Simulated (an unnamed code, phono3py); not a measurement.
# SrCl2 (Fm-3m): thermal conductivity with phono3py, part 3 of 6

Wanted: the sensitivity of κ of SrCl2 to the choices of the transport step.

Experimental results on record:
- thermal conductivity 2.3 W/m/K near room temperature (given in “Predicting the lattice thermal conductivity of solids by solving the Boltzmann transport equation: AFLOW - AAPL an automated, accurate and efficient framework”, 2017, arXiv:1611.05481)

phono3py 4.10.0; DFT RPBE, scalar-relativistic, plane waves, PAW; phono3py on the unnamed code's force constants.

So far, κ at 300 K (W/m/K): step 2 (relaxation-time solution) 0.958; step 9 (q-mesh of the transport sums 13×13×13) 0.930; step 10 (q-mesh of the transport sums 17×17×17) 0.965; step 11 (q-mesh of the transport sums 23×23×23) 1.00; step 12 (q-mesh of the transport sums 29×29×29) 1.02.

## 14. Boundary scattering, third order supercell 2×2×2, supercell 4×4×4

A boundary term v/L is added to each rate, a simple model of grains or a thin sample.

This step: DFT RPBE, scalar-relativistic, plane waves, PAW; phono3py on the unnamed code's force constants (phono3py 4.10.0).

Input file phono3py.yaml:

```yaml
phono3py:
  version: "4.10.0"
  frequency_unit_conversion_factor: 15.633302
  symmetry_tolerance: 1.00000e-05

physical_unit:
  atomic_mass: "AMU"
  length: "angstrom"

space_group:
  type: "Fm-3m"
  number: 225
  Hall_symbol: "-F 4 2 3"

primitive_matrix:
- [  1.000000000000000,  0.000000000000000,  0.000000000000000 ]
- [  0.000000000000000,  1.000000000000000,  0.000000000000000 ]
- [  0.000000000000000,  0.000000000000000,  1.000000000000000 ]

supercell_matrix:
- [   2,   0,   0 ]
- [   0,   2,   0 ]
- [   0,   0,   2 ]

# [primitive_cell block left out]
unit_cell:
  lattice:
  - [     0.000000000000000,     3.590749245100000,     3.590749245100000 ] # a
  - [     3.590749245100000,     0.000000000000000,     3.590749245100000 ] # b
  - [     3.590749245100000,     3.590749245100000,     0.000000000000000 ] # c
  points:
  - symbol: Sr # 1
    coordinates: [  0.000000000000000,  0.000000000000000,  0.000000000000000 ]
    mass: 87.620000
    reduced_to: 1
  - symbol: Cl # 2
    coordinates: [  0.250000000000000,  0.250000000000000,  0.250000000000000 ]
    mass: 35.450000
    reduced_to: 2
  - symbol: Cl # 3
    coordinates: [  0.750000000000000,  0.750000000000000,  0.750000000000000 ]
    mass: 35.450000
    reduced_to: 3

# [supercell block left out]
phonon_supercell_matrix:
- [   4,   0,   0 ]
- [   0,   4,   0 ]
- [   0,   0,   4 ]

# [phonon_primitive_cell block left out]
# [phonon_supercell block left out]
nac:
  born_effective_charge:
  - # 1 (Sr)
    - [  2.511765244403419,  0.000000000000000,  0.000000000000000 ]
    - [  0.000000000000000,  2.511765244403419,  0.000000000000000 ]
    - [  0.000000000000000,  0.000000000000000,  2.511765244403419 ]
  - # 2 (Cl)
    - [ -1.255882622201709,  0.000000000000000,  0.000000000000000 ]
    - [  0.000000000000000, -1.255882622201710,  0.000000000000000 ]
    - [  0.000000000000000,  0.000000000000000, -1.255882622201710 ]
  - # 3 (Cl)
    - [ -1.255882622201709,  0.000000000000000,  0.000000000000000 ]
    - [  0.000000000000000, -1.255882622201710,  0.000000000000000 ]
    - [  0.000000000000000,  0.000000000000000, -1.255882622201710 ]
  dielectric_constant:
    - [  2.743242495933130,  0.000000000000000,  0.000000000000000 ]
    - [  0.000000000000000,  2.743242495933130,  0.000000000000000 ]
    - [  0.000000000000000,  0.000000000000000,  2.743242495933130 ]
  unit_conversion_factor: 14.399645
```

Command:

```sh
> phono3py phono3py.yaml --mesh 15 15 15 --br --isotope --boundary-mfp 0.3 --ts 50 100 150 200 300 400 500 600 800
```

Output:

```text
[banner, memory and clock lines left out]
Rust backend (phonors) using rayon (4 threads).
Running in phono3py.load mode.
Spglib version 2.8.0
----------------------------- General settings -----------------------------
Run mode: conductivity-RTA
HDF5 data compression filter: gzip
Crystal structure was read from "phono3py.yaml".
Supercell (dim): [2 2 2]
Phonon supercell (dim-fc2): [4 4 4]
Primitive matrix:
  [1. 0. 0.]
  [0. 1. 0.]
  [0. 0. 1.]
Spacegroup: Fm-3m (225)
Use -v option to watch primitive cell, unit cell, and supercell structures.
NAC parameters were read from "phono3py.yaml".
fc3 was read from "fc3.hdf5".
fc2 was read from "fc2.hdf5".
----------------------------- Force constants ------------------------------
Max drift of fc3: -0.00000000 (xzx) -0.00000000 (xzx) -0.00000000 (xxz)
Max drift of fc2: -0.00000000 (zz) -0.00000000 (zz)
--------------------------- Calculation settings ---------------------------
Non-analytical term correction (NAC): True
NAC unit conversion factor:  14.39964
BZ integration: Tetrahedron-method
Temperature:  50.0  100.0  150.0  200.0  300.0 ... 800.0
Cutoff frequency: 0.01
Mesh sampling: [ 15 15 15 ]
Generating grid system ... [ 15 15 15 ]
fc3-r2q-transformation over three atoms: True
--------------------------- Phonon calculations ----------------------------
  PRB 50, 13035(R) (1994), PRB 55, 10355 (1997)
  G-cutoff distance: 0.92, Number of G-points: 307, Lambda: 0.16
Running harmonic phonon calculations...
-------------------- Lattice thermal conductivity (RTA) --------------------
Running heat capacity calculations...
Running velocity calculations...
Running isotope scattering calculations with tetrahedron method...
======================= Grid point 0 (1/120) =======================
q-point: ( 0.00  0.00  0.00)
Boundary mean free path (micrometer): 0.30000
Mass variance parameters: 6.10e-05 5.83e-04 5.83e-04
Number of triplets: 120
Frequency     group velocity (x, y, z)     |gv|
  -0.000   (   0.000    0.000    0.000)    0.000
  -0.000   (   0.000    0.000    0.000)    0.000
  -0.000   (   0.000    0.000    0.000)    0.000
   3.209   (   0.000    0.000    0.000)    0.000
   3.209   (   0.000    0.000    0.000)    0.000
   3.209   (   0.000    0.000    0.000)    0.000
   4.769   (   0.000    0.000    0.000)    0.000
   4.769   (   0.000    0.000    0.000)    0.000
   4.769   (   0.000    0.000    0.000)    0.000
======================= Grid point 1 (2/120) =======================
q-point: ( 0.07  0.00  0.00)
Boundary mean free path (micrometer): 0.30000
Mass variance parameters: 6.10e-05 5.83e-04 5.83e-04
Number of triplets: 344
Frequency     group velocity (x, y, z)     |gv|
   0.389   ( -13.795   13.795   13.795)   23.894
   0.389   ( -13.795   13.795   13.795)   23.894
   0.583   ( -20.707   20.707   20.707)   35.865
   3.219   (  -0.677    0.677    0.677)    1.172
   3.219   (  -0.677    0.677    0.677)    1.172
   4.754   (   1.119   -1.119   -1.119)    1.938
   4.754   (   1.119   -1.119   -1.119)    1.938
[...]
[117 grid points left out]
======================= Grid point 802 (120/120) =======================
q-point: (-0.27  0.47  0.20)
Boundary mean free path (micrometer): 0.30000
Mass variance parameters: 6.10e-05 5.83e-04 5.83e-04
Number of triplets: 904
Frequency     group velocity (x, y, z)     |gv|
[...]
1.920   ( -12.710   -7.222    0.000)   14.619
   2.027   (   2.004    0.346   -0.000)    2.034
   2.977   (  -0.742   21.497   -0.000)   21.510
   3.166   (   1.474  -19.849    0.000)   19.904
   3.831   (   0.667   26.884   -0.000)   26.893
   4.090   (  -2.201  -25.459    0.000)   25.554
   5.208   (   2.230    2.267   -0.000)    3.180
   5.548   (   1.183   -1.843    0.000)    2.190
=================== End of collection of collisions ===================
----------- Thermal conductivity (W/m-k) with tetrahedron method -----------
#  T(K)        xx         yy         zz         yz         xz         xy
   50.0       4.951      4.951      4.951     -0.000     -0.000      0.000
  100.0       2.632      2.632      2.632     -0.000     -0.000      0.000
  150.0       1.802      1.802      1.802     -0.000     -0.000      0.000
  200.0       1.371      1.371      1.371     -0.000     -0.000      0.000
  300.0       0.928      0.928      0.928     -0.000     -0.000      0.000
  400.0       0.702      0.702      0.702     -0.000     -0.000      0.000
  500.0       0.564      0.564      0.564     -0.000     -0.000      0.000
  600.0       0.472      0.472      0.472     -0.000     -0.000      0.000
  800.0       0.355      0.355      0.355     -0.000     -0.000      0.000

Thermal conductivity related properties were written into
"kappa-m151515.hdf5".
Summary of calculation was written in "phono3py.yaml".
```

Wall time 11 s (4 threads of Arm Neoverse V1, shared host); peak memory 0.26 GiB.

This step gave:

| Quantity | Value |
| --- | --- |
| κ at 300 K | 0.928 W/m/K |
| κ xx, yy, zz at 300 K | 0.928, 0.928, 0.928 W/m/K |

W/m/K. Kappa, by row:

```
T (K)      xx      yy      zz  yz  xz  xy
   50   4.951   4.951   4.951   0   0   0
  100   2.632   2.632   2.632   0   0   0
  150   1.802   1.802   1.802   0   0   0
  200   1.371   1.371   1.371   0   0   0
  300   0.928   0.928   0.928   0   0   0
  400  0.7016  0.7016  0.7016   0   0   0
  500  0.5641  0.5641  0.5641   0   0   0
  600  0.4716  0.4716  0.4716   0   0   0
  800  0.3552  0.3552  0.3552   0   0   0
```

κ at 300 K goes from 0.958 in the base run to 0.928 W/(m K).

## 15. Boundary scattering, third order supercell 2×2×2, supercell 4×4×4 (run 2)

A boundary term v/L is added to each rate, a simple model of grains or a thin sample.

phono3py.yaml is that of step 14.

Command:

```sh
> phono3py phono3py.yaml --mesh 15 15 15 --br --isotope --boundary-mfp 1 --ts 50 100 150 200 300 400 500 600 800
```

Output:

```text
[banner, memory and clock lines left out]
Rust backend (phonors) using rayon (4 threads).
Running in phono3py.load mode.
Spglib version 2.8.0
----------------------------- General settings -----------------------------
Run mode: conductivity-RTA
HDF5 data compression filter: gzip
Crystal structure was read from "phono3py.yaml".
Supercell (dim): [2 2 2]
Phonon supercell (dim-fc2): [4 4 4]
Primitive matrix:
  [1. 0. 0.]
  [0. 1. 0.]
  [0. 0. 1.]
Spacegroup: Fm-3m (225)
Use -v option to watch primitive cell, unit cell, and supercell structures.
[...]
----------- Thermal conductivity (W/m-k) with tetrahedron method -----------
#  T(K)        xx         yy         zz         yz         xz         xy
   50.0       5.751      5.751      5.751     -0.000     -0.000      0.000
  100.0       2.805      2.805      2.805     -0.000     -0.000      0.000
  150.0       1.879      1.879      1.879     -0.000     -0.000      0.000
[...]
600.0       0.477      0.477      0.477     -0.000     -0.000      0.000
  800.0       0.358      0.358      0.358     -0.000     -0.000      0.000

Thermal conductivity related properties were written into
"kappa-m151515.hdf5".
Summary of calculation was written in "phono3py.yaml".
```

Elapsed: 11 s, on 4 threads; peak memory 0.26 GiB.

Read from the output:

```yaml
kappa_at_300_k: 0.9484 W/m/K
kappa_xx_yy_zz_at_300_k: 0.9484, 0.9484, 0.9484 W/m/K
```

κ at 300 K goes from 0.958 in the base run to 0.948 W/(m K).

## 16. Direct solution of the linearised equation, third order supercell 2×2×2, supercell 4×4×4

Solving the linearised equation directly keeps the heat that normal processes pass on between modes; it is dearer, so the mesh may be smaller.

phono3py.yaml is that of step 15.

Command:

```sh
> phono3py phono3py.yaml --mesh 11 11 11 --lbte --isotope --ts 100 300 600
```

Output:

```text
[banner, memory and clock lines left out]
Rust backend (phonors) using rayon (4 threads).
Running in phono3py.load mode.
Spglib version 2.8.0
----------------------------- General settings -----------------------------
Run mode: conductivity-LBTE
HDF5 data compression filter: gzip
Crystal structure was read from "phono3py.yaml".
Supercell (dim): [2 2 2]
Phonon supercell (dim-fc2): [4 4 4]
Primitive matrix:
  [1. 0. 0.]
  [0. 1. 0.]
  [0. 0. 1.]
Spacegroup: Fm-3m (225)
Use -v option to watch primitive cell, unit cell, and supercell structures.
NAC parameters were read from "phono3py.yaml".
fc3 was read from "fc3.hdf5".
fc2 was read from "fc2.hdf5".
----------------------------- Force constants ------------------------------
Max drift of fc3: -0.00000000 (xzx) -0.00000000 (xzx) -0.00000000 (xxz)
Max drift of fc2: -0.00000000 (zz) -0.00000000 (zz)
--------------------------- Calculation settings ---------------------------
Non-analytical term correction (NAC): True
NAC unit conversion factor:  14.39964
BZ integration: Tetrahedron-method
Temperatures: 100.0  300.0  600.0
Cutoff frequency: 0.01
Mesh sampling: [ 11 11 11 ]
Generating grid system ... [ 11 11 11 ]
fc3-r2q-transformation over three atoms: True
--------------------------- Phonon calculations ----------------------------
  PRB 50, 13035(R) (1994), PRB 55, 10355 (1997)
  G-cutoff distance: 0.92, Number of G-points: 307, Lambda: 0.16
Running harmonic phonon calculations...
------------------- Lattice thermal conductivity (LBTE) -------------------
Running heat capacity calculations...
Running velocity calculations...
Running isotope scattering calculations with tetrahedron method...
======================= Grid point 0 (1/56) =======================
q-point: ( 0.00  0.00  0.00)
Boundary mean free path (millimeter): 1000.000
Mass variance parameters: 6.10e-05 5.83e-04 5.83e-04
Number of triplets: 56
Frequency     group velocity (x, y, z)     |gv|
  -0.000   (   0.000    0.000    0.000)    0.000
  -0.000   (   0.000    0.000    0.000)    0.000
  -0.000   (   0.000    0.000    0.000)    0.000
   3.209   (   0.000    0.000    0.000)    0.000
   3.209   (   0.000    0.000    0.000)    0.000
   3.209   (   0.000    0.000    0.000)    0.000
   4.769   (   0.000    0.000    0.000)    0.000
   4.769   (   0.000    0.000    0.000)    0.000
   4.769   (   0.000    0.000    0.000)    0.000
======================= Grid point 1 (2/56) =======================
q-point: ( 0.09  0.00  0.00)
Boundary mean free path (millimeter): 1000.000
Mass variance parameters: 6.10e-05 5.83e-04 5.83e-04
Number of triplets: 146
Frequency     group velocity (x, y, z)     |gv|
   0.527   ( -13.569   13.569   13.569)   23.502
   0.527   ( -13.569   13.569   13.569)   23.502
   0.791   ( -20.433   20.433   20.433)   35.392
   3.227   (  -0.940    0.940    0.940)    1.629
   3.227   (  -0.940    0.940    0.940)    1.629
   4.740   (   1.533   -1.533   -1.533)    2.655
   4.740   (   1.533   -1.533   -1.533)    2.655
[...]
[53 grid points left out]
======================= Grid point 310 (56/56) =======================
q-point: (-0.27  0.45  0.18)
Boundary mean free path (millimeter): 1000.000
Mass variance parameters: 6.10e-05 5.83e-04 5.83e-04
Number of triplets: 366
Frequency     group velocity (x, y, z)     |gv|
[...]
1.985   ( -17.839   -8.119    0.000)   19.600
   2.019   (   2.661    0.497   -0.000)    2.707
   2.944   (  -1.281   20.990   -0.000)   21.029
   3.192   (   2.174  -18.663    0.000)   18.789
   3.783   (   0.944   26.700   -0.000)   26.717
   4.141   (  -2.894  -24.920    0.000)   25.088
   5.194   (   3.174    3.139   -0.000)    4.464
   5.547   (   1.554   -2.456    0.000)    2.907
=================== End of collection of collisions ===================
- Collision matrix shape (1, 3, 56, 9, 3, 56, 9, 3)
- Averaging collision matrix elements by phonon degeneracy [0.024s]
- Making collision matrix symmetric (Rust) [0.002s]
Diagonalize by scipy.linalg.lapack.dsyev sum=1.1e+02 d=0.0e+00 [3.222s]
Pinv by ignoring 597/1512 dims under abs(eig)<1.0e-08 (np.dot) [0.002s]
----------- Thermal conductivity (W/m-k) with tetrahedron method -----------
#  T(K)        xx         yy         zz         yz         xz         xy
  100.0       2.782      2.782      2.782     -0.000     -0.000      0.000
  (RTA)       2.746      2.746      2.746     -0.000     -0.000      0.000
Diagonalize by scipy.linalg.lapack.dsyev sum=2.3e+02 d=2.8e-14 [3.182s]
Pinv by ignoring 597/1512 dims under abs(eig)<1.0e-08 (np.dot) [0.002s]
#  T(K)        xx         yy         zz         yz         xz         xy
  300.0       0.916      0.916      0.916     -0.000     -0.000      0.000
  (RTA)       0.905      0.905      0.905     -0.000     -0.000      0.000
Diagonalize by scipy.linalg.lapack.dsyev sum=4.0e+02 d=5.7e-14 [3.076s]
Pinv by ignoring 597/1512 dims under abs(eig)<1.0e-08 (np.dot) [0.002s]
#  T(K)        xx         yy         zz         yz         xz         xy
  600.0       0.459      0.459      0.459     -0.000     -0.000      0.000
  (RTA)       0.453      0.453      0.453     -0.000     -0.000      0.000
Thermal conductivity related properties were written into
"kappa-m111111.hdf5".
Eigenvalues of collision matrix were written into "coleigs-m111111.hdf5"
Summary of calculation was written in "phono3py.yaml".
```

Wall time 14 s (4 threads); peak memory 0.26 GiB; 19 s of CPU time.

This step gave:

| Item | Value |
| --- | --- |
| κ at 300 K | 0.9165 W/m/K |
| κ xx, yy, zz at 300 K | 0.9165, 0.9165, 0.9165 W/m/K |

W/m/K. Kappa, by row:

```
T (K)      xx      yy      zz  yz  xz  xy  RTA mean
  100   2.782   2.782   2.782   0   0   0     2.746
  300  0.9165  0.9165  0.9165   0   0   0    0.9052
  600  0.4585  0.4585  0.4585   0   0   0    0.4529
```

On this mesh the direct solution gives 0.916 W/(m K) at 300 K, against 0.905 in the relaxation-time approximation.

[end of part 3 of 6]

[Long decimals in the printed logs are rounded to 6 places.]

[Logs are printed without paths, hosts, clocks, repeated set-up lines and the standing remarks that a program may print on its own settings, such as how far it seeks lower states.]

[Hosts, paths, dates, database ids (printed as entryN), source tags and the programs' standing remarks are cut or masked in the printed files.]

[Where the starting crystal was built by hand or by swapping elements, it need not be the compound's stable phase.]

[A step with changed settings may run another functional than the one named; its input shows which.]

[Pressures of single members of a volume series are the stress at the run's cutoff; with an incomplete basis they can lie off −dE/dV of the same runs, and they are not shown converged.]
